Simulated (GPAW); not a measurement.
# The Cu K excitation threshold of CrCuO2 (R-3m) under uniform strain

For each volume the threshold was computed as E(hole) − E(ground) plus the lowest empty eigenvalue of the hole cell (GPAW, LDA + U, 16-atom cell, total energies on 3×3×3 k points, the eigenvalue on 3×3×3, hole spin-polarised). The values are raw; only their change is used. The threshold is the spectrum's zero, where absorption may be weak, not the visible edge.

| volume | ln(V/V₀) | threshold (eV) |
| --- | --- | --- |
| V × 0.94 | -0.06188 | 8962.064 |
| V × 1 | +0.00000 | 8961.802 |
| V × 1.03 | +0.02956 | 8961.683 |
| V × 1.09 | +0.08618 | ? |

Fit a straight line in ln(V/V₀), give its slope, and predict the threshold at V × 1.09.

The means of the given rows are x̄ = -0.01077 and Ē = 8961.850 eV. Σ(x − x̄)(E − Ē) = -0.01819 and Σ(x − x̄)² = 0.004355, so the slope is -4.18 eV, and the line passes the given rows within 0.003 eV. At x = +0.08618 it gives 8961.850 + (-4.18) × (+0.09695) = 8961.445 eV. The run gives 8961.463 eV, a miss of -0.018 eV over a total move of -0.601 eV. The slope is the clamped-ion volume deformation potential of the lowest empty level of the hole cell on this mesh (the hole may pull it below the band edge) against the Cu 1s level, with the hole's relaxation included: the threshold falls by 0.042 eV for 1 % of expansion. The charged cell's image error also scales with the cell's size and isn't taken out.

Wall times in the study that this comes from, which may hold more runs than are used here (GPAW, LDA+U, spin-polarised, CrCuO2, cutoff 500 eV), all on 2 MPI ranks of Arm Neoverse V1, shared host:

| run | atoms | k-mesh | spectrum's k-mesh | empty bands | core hole | wall time |
| --- | --- | --- | --- | --- | --- | --- |
| SCF | 4 | 10×10×10 | – | – | – | 7.7 min |
| core-level spectrum | 16 | 3×3×3 | 3×3×3 | 127 | FCH | 7.7 min |
| core-level spectrum | 16 | 3×3×3 | 3×3×3 | 121 | FCH | 7.6 min |
| core-level spectrum | 16 | 3×3×3 | 3×3×3 | 130 | FCH | 6.5 min |
| core-level spectrum | 16 | 3×3×3 | 3×3×3 | 136 | FCH | 8.9 min |

[Hosts, paths, dates, database ids (printed as entryN), source tags and the programs' standing remarks are cut or masked in the printed files.]

[Lists of maxima count a maximum above −3 eV only where it reaches 4 % of the highest in the window and stands out from its surroundings by 2 % of it (1.5 % where it reaches 55 %); shoulders and weaker maxima are passed over, and of the rest the first, up to two pre-edge ones and the few strongest are named.]
